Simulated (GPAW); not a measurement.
# Collinear magnetic orders of CrPdO2 with GPAW

Wanted: the moments of CrPdO2 and the energy of each order that was tried.

Method: PBE with U = 3.5 eV on Cr d; plane waves with GPAW's PAW setups, scalar-relativistic, in GPAW 26.7.0.

Experimental background.

For PdCrO2, delafossite (NaCl-flux-grown single crystal, zero field, 2 K), “Magnetic structure of the conductive triangular-lattice antiferromagnet PdCrO2” (2014, arxiv:1403.2804) gives, by single-crystal neutron diffraction, magnetic refinement: moment (ordered moment per Cr, 120-degree structure models (3) and (4)) 2.2 μB [model-dependent refined moment; no uncertainty given; coplanar and non-coplanar models …].

Report form: the programs' logs are mostly left out.

## Step 1: The structure

It takes space group R-3m (No. 166, trigonal). The conventional cell has a = 2.944 Å, b = 2.944 Å, c = 18.058 Å, α = 90.00°, β = 90.00°, γ = 120.00°. Nearest to Cr lie 6 O at 1.97 Å. Nearest to Pd lie 2 O at 2.01 Å. Nearest to O lie 3 Cr at 1.97 Å and 1 Pd at 2.01 Å. Farther neighbours and most contacts between anions are not listed.

As a file:

```cif
data_structure
_symmetry_space_group_name_H-M 'R-3m:H'
_symmetry_Int_Tables_number 166
_cell_length_a 2.9441
_cell_length_b 2.9441
_cell_length_c 18.0582
_cell_angle_alpha 90.000
_cell_angle_beta 90.000
_cell_angle_gamma 120.000
_cell_volume 135.55
loop_
_atom_site_label
_atom_site_type_symbol
_atom_site_symmetry_multiplicity
_atom_site_Wyckoff_symbol
_atom_site_fract_x
_atom_site_fract_y
_atom_site_fract_z
_atom_site_occupancy
Cr1 Cr 3 b 0.33333 0.66667 0.16667 1
Pd1 Pd 3 a 0.00000 0.00000 0.00000 1
O1 O 6 c 0.66667 0.33333 0.22201 1
```

The cell comes from a database of computed structures and need not be the stable phase.

## Step 2: Start 1: ferro +

Parallel moments need no larger cell; this start tests for a ferromagnetic state only. A Hubbard term is added for the open shell, at a value in common use.

File order1.py:

```python
import json
import numpy as np
from ase import Atoms
from ase.parallel import paropen, parprint
from gpaw import GPAW

atoms = Atoms(['Cr', 'Pd', 'O', 'O'],
    cell=[[1.47205629, 0.8498921, 6.01939764],
         [-1.47205629, 0.8498921, 6.01939764],
         [0.0, -1.69978419, 6.01939764]],
    scaled_positions=[[0.5, 0.5, 0.5],
         [0.0, 0.0, 0.0],
         [0.88867409, 0.88867409, 0.88867409],
         [0.11132591, 0.11132591, 0.11132591]],
    pbc=True,
    magmoms=[3.0, 0.0, 0.0, 0.0])
atoms.calc = GPAW(mode={'name': 'pw', 'ecut': 700},
    xc='PBE',
    kpts={'size': (10, 10, 10), 'gamma': True},
    occupations={'name': 'fermi-dirac', 'width': 0.02},
    convergence={'density': 1e-05, 'energy': 1e-05},
    maxiter=200,
    setups={'Cr': ':d,3.5'},
    symmetry={'tolerance': 1e-4},
    txt='order1.txt')
e = atoms.get_potential_energy(force_consistent=True)
res = {'free_energy': e, 'energy_sigma0': atoms.get_potential_energy(), 'fermi_energy': atoms.calc.get_fermi_level()}
res['moments'] = atoms.get_magnetic_moments().tolist()
res['total'] = atoms.get_magnetic_moment()
parprint('site moments (muB):', np.round(res['moments'], 3))
parprint(f"total moment: {res['total']:.3f} muB")
parprint(f'free energy: {e:.6f} eV')
atoms.calc.write('order1.gpw')
with paropen('results.json', 'w') as f:
    json.dump(res, f)
```

Command:

```console
> OMP_NUM_THREADS=1 mpirun -n 4 gpaw python order1.py > order1.log
```

The job ended after 5.2 min (4 MPI ranks of Arm Neoverse V1, shared host; peak memory 1.6 GiB).

The program warns that the cell vectors are strongly skewed. A reduced cell would be the safer input.

Spin moment in the augmentation sphere by atom:

```
atom  spin moment in the augmentation sphere (μB)
 Cr1                                         2.86
 Pd2                                        -0.09
  O3                                        -0.02
  O4                                        -0.02
```

Read from the output:

| Property | Result |
| --- | --- |
| magnetization | 2.859 μB |
| final state | ferromagnetic |

After 19 cycles the largest moment stands at 2.86 μB.

## Step 3: Run 2 (antiferro q=(0,0,1/2) +-)

An opposed order shows whether the pairs that it reverses prefer unlike signs.

This order needs a doubled cell of 8 atoms. Its mesh is chosen so that both cells sample the same points.

File order2.py:

```python
import json
import numpy as np
from ase import Atoms
from ase.parallel import paropen, parprint
from gpaw import GPAW

atoms = Atoms(['Cr', 'Cr', 'Pd', 'Pd', 'O', 'O', 'O', 'O'],
    cell=[[1.47205629, 0.8498921, 6.01939764],
         [-1.47205629, 0.8498921, 6.01939764],
         [0.0, -3.39956838, 12.03879528]],
    scaled_positions=[[0.5, 0.5, 0.25],
         [0.5, 0.5, 0.75],
         [0.0, 0.0, 0.0],
         [0.0, 0.0, 0.5],
         [0.88867409, 0.88867409, 0.44433704],
         [0.88867409, 0.88867409, 0.94433704],
         [0.11132591, 0.11132591, 0.05566296],
         [0.11132591, 0.11132591, 0.55566295]],
    pbc=True,
    magmoms=[3.0, -3.0, 0.0, 0.0, 0.0, 0.0, 0.0, 0.0])
atoms.calc = GPAW(mode={'name': 'pw', 'ecut': 700},
    xc='PBE',
    kpts={'size': (10, 10, 5), 'gamma': True},
    occupations={'name': 'fermi-dirac', 'width': 0.02},
    convergence={'density': 1e-05, 'energy': 1e-05},
    maxiter=200,
    setups={'Cr': ':d,3.5'},
    symmetry={'tolerance': 1e-4},
    txt='order2.txt')
e = atoms.get_potential_energy(force_consistent=True)
res = {'free_energy': e, 'energy_sigma0': atoms.get_potential_energy(), 'fermi_energy': atoms.calc.get_fermi_level()}
res['moments'] = atoms.get_magnetic_moments().tolist()
res['total'] = atoms.get_magnetic_moment()
parprint('site moments (muB):', np.round(res['moments'], 3))
parprint(f"total moment: {res['total']:.3f} muB")
parprint(f'free energy: {e:.6f} eV')
atoms.calc.write('order2.gpw')
with paropen('results.json', 'w') as f:
    json.dump(res, f)
```

Command:

```console
> OMP_NUM_THREADS=1 mpirun -n 4 gpaw python order2.py > order2.log
```

Wall time 21 min (4 MPI ranks); peak memory 3.2 GiB.

The run was cut off at its time limit.

The skewed cell forces a large grid; a reduced cell would run far faster.

## Step 4: Order 3, typed as antiferro q=(0,1/2,1/2) +-

This order needs a doubled cell of 8 atoms. Its mesh is chosen so that both cells sample the same points.

File order3.py:

```python
import json
import numpy as np
from ase import Atoms
from ase.parallel import paropen, parprint
from gpaw import GPAW

atoms = Atoms(['Cr', 'Cr', 'Pd', 'Pd', 'O', 'O', 'O', 'O'],
    cell=[[1.47205629, 0.8498921, 6.01939764],
         [-2.94411258, 1.69978419, 12.03879528],
         [-1.47205629, -0.8498921, 12.03879528]],
    scaled_positions=[[0.5, 0.0, 0.5],
         [0.5, 0.5, 0.5],
         [0.0, 0.0, 0.0],
         [0.0, 0.5, 0.0],
         [0.88867409, 0.0, 0.88867409],
         [0.88867409, 0.5, 0.88867409],
         [0.11132591, 0.0, 0.11132591],
         [0.11132591, 0.5, 0.11132591]],
    pbc=True,
    magmoms=[3.0, -3.0, 0.0, 0.0, 0.0, 0.0, 0.0, 0.0])
atoms.calc = GPAW(mode={'name': 'pw', 'ecut': 700},
    xc='PBE',
    kpts={'size': (10, 5, 10), 'gamma': True},
    occupations={'name': 'fermi-dirac', 'width': 0.02},
    convergence={'density': 1e-05, 'energy': 1e-05},
    maxiter=200,
    setups={'Cr': ':d,3.5'},
    symmetry={'tolerance': 1e-4},
    txt='order3.txt')
e = atoms.get_potential_energy(force_consistent=True)
res = {'free_energy': e, 'energy_sigma0': atoms.get_potential_energy(), 'fermi_energy': atoms.calc.get_fermi_level()}
res['moments'] = atoms.get_magnetic_moments().tolist()
res['total'] = atoms.get_magnetic_moment()
parprint('site moments (muB):', np.round(res['moments'], 3))
parprint(f"total moment: {res['total']:.3f} muB")
parprint(f'free energy: {e:.6f} eV')
atoms.calc.write('order3.gpw')
with paropen('results.json', 'w') as f:
    json.dump(res, f)
```

Command:

```console
> OMP_NUM_THREADS=1 mpirun -n 4 gpaw python order3.py > order3.log
```

Elapsed: 22 min, on 4 MPI ranks; peak memory 5.4 GiB.

The run was cut off at its time limit.

The skewed cell forces a large grid; a reduced cell would run far faster.

## Step 5: Start 4: no spin polarisation

This run holds no moments, which gives a state to set the others against.

File nospin.py:

```python
import json
import numpy as np
from ase import Atoms
from ase.parallel import paropen, parprint
from gpaw import GPAW

atoms = Atoms(['Cr', 'Pd', 'O', 'O'],
    cell=[[1.47205629, 0.8498921, 6.01939764],
         [-1.47205629, 0.8498921, 6.01939764],
         [0.0, -1.69978419, 6.01939764]],
    scaled_positions=[[0.5, 0.5, 0.5],
         [0.0, 0.0, 0.0],
         [0.88867409, 0.88867409, 0.88867409],
         [0.11132591, 0.11132591, 0.11132591]],
    pbc=True)
atoms.calc = GPAW(mode={'name': 'pw', 'ecut': 700},
    xc='PBE',
    kpts={'size': (10, 10, 10), 'gamma': True},
    occupations={'name': 'fermi-dirac', 'width': 0.02},
    convergence={'density': 1e-05, 'energy': 1e-05},
    maxiter=200,
    setups={'Cr': ':d,3.5'},
    symmetry={'tolerance': 1e-4},
    txt='nospin.txt')
e = atoms.get_potential_energy(force_consistent=True)
res = {'free_energy': e, 'energy_sigma0': atoms.get_potential_energy(), 'fermi_energy': atoms.calc.get_fermi_level()}
parprint(f'free energy: {e:.6f} eV')
atoms.calc.write('nospin.gpw')
with paropen('results.json', 'w') as f:
    json.dump(res, f)
```

Command:

```console
> OMP_NUM_THREADS=1 mpirun -n 4 gpaw python nospin.py > nospin.log
```

Elapsed: 2.2 min, on 4 MPI ranks; peak memory 1.4 GiB.

Read from the output:

```
final state : non-magnetic (no spin polarisation)
```

It lies 3502 meV a seeded atom over the first start.

## Step 6: Energies of the orders

These are free energies at a smearing of 0.02 eV, so its entropy term is in the differences. They are divided by the number of seeded atoms, so that cells of unlike size compare. Wavevectors q in the names are fractions of the reciprocal vectors of the first run's cell.

Orders:

```
               start    final state  typed order kept  energy over the lowest (meV a seeded atom)  largest site moment (μB)  net moment (μB a primitive cell)  mesh matched  CPU time (s)
             ferro +  ferromagnetic               yes                                           0                     2.861                             2.859           yes          1241
no spin polarisation   non-magnetic                 -                                        3502                         0                                 0           yes         523.3
```

## Step 7: Summary of results

```yaml
lower_run: with moments
largest_site_moment: 2.86 μB
next_state: non-magnetic, 3502 meV a seeded atom higher
run_without_spin_seeds_over_the_lowest: 3502 meV a seeded atom
```

**Reading.** No opposed order could be compared. The parallel start holds moments up to 2.86 μB. 2 starts gave no converged result and are missing from the ranking; a lower order may hide there. Under a U a spinless open shell is left with part-filled orbitals, which the U penalises, so its energy is no clean measure of what the moments gain. No antiferromagnetic order was obtained, so the session says nothing on how the moments order. Computed site moments are spin alone, inside the augmentation sphere; measured ones also hold the orbital part and what lies outside the sphere, and fluctuations can lower them. The net moment is no whole number, as in a metal, where a U can create or inflate moments that the crystal lacks.

Calculation against experiment:

```
        quantity  measured  PBE with U = 3.5 eV on Cr d
moment (Cr) (μB)       2.2               2.86 (+30.1 %)
```

Measured values from arxiv:1403.2804 (2014).

Verdict: The moment is off by +30.1 %. No cell relaxation is part of this session.

[Logs and program files are shortened in this print: banners, set-up blocks, solver, clock and traceback lines can be left out without a mark of their own.]

[Logs are printed without paths, hosts, clocks, repeated set-up lines and the standing remarks that a program may print on its own settings, such as how far it seeks lower states.]

[Hosts, paths, dates, database ids (printed as entryN), source tags and the programs' standing remarks are cut or masked in the printed files.]

[Where a cell is said to come from a database of computed structures, the database is the Materials Project.]
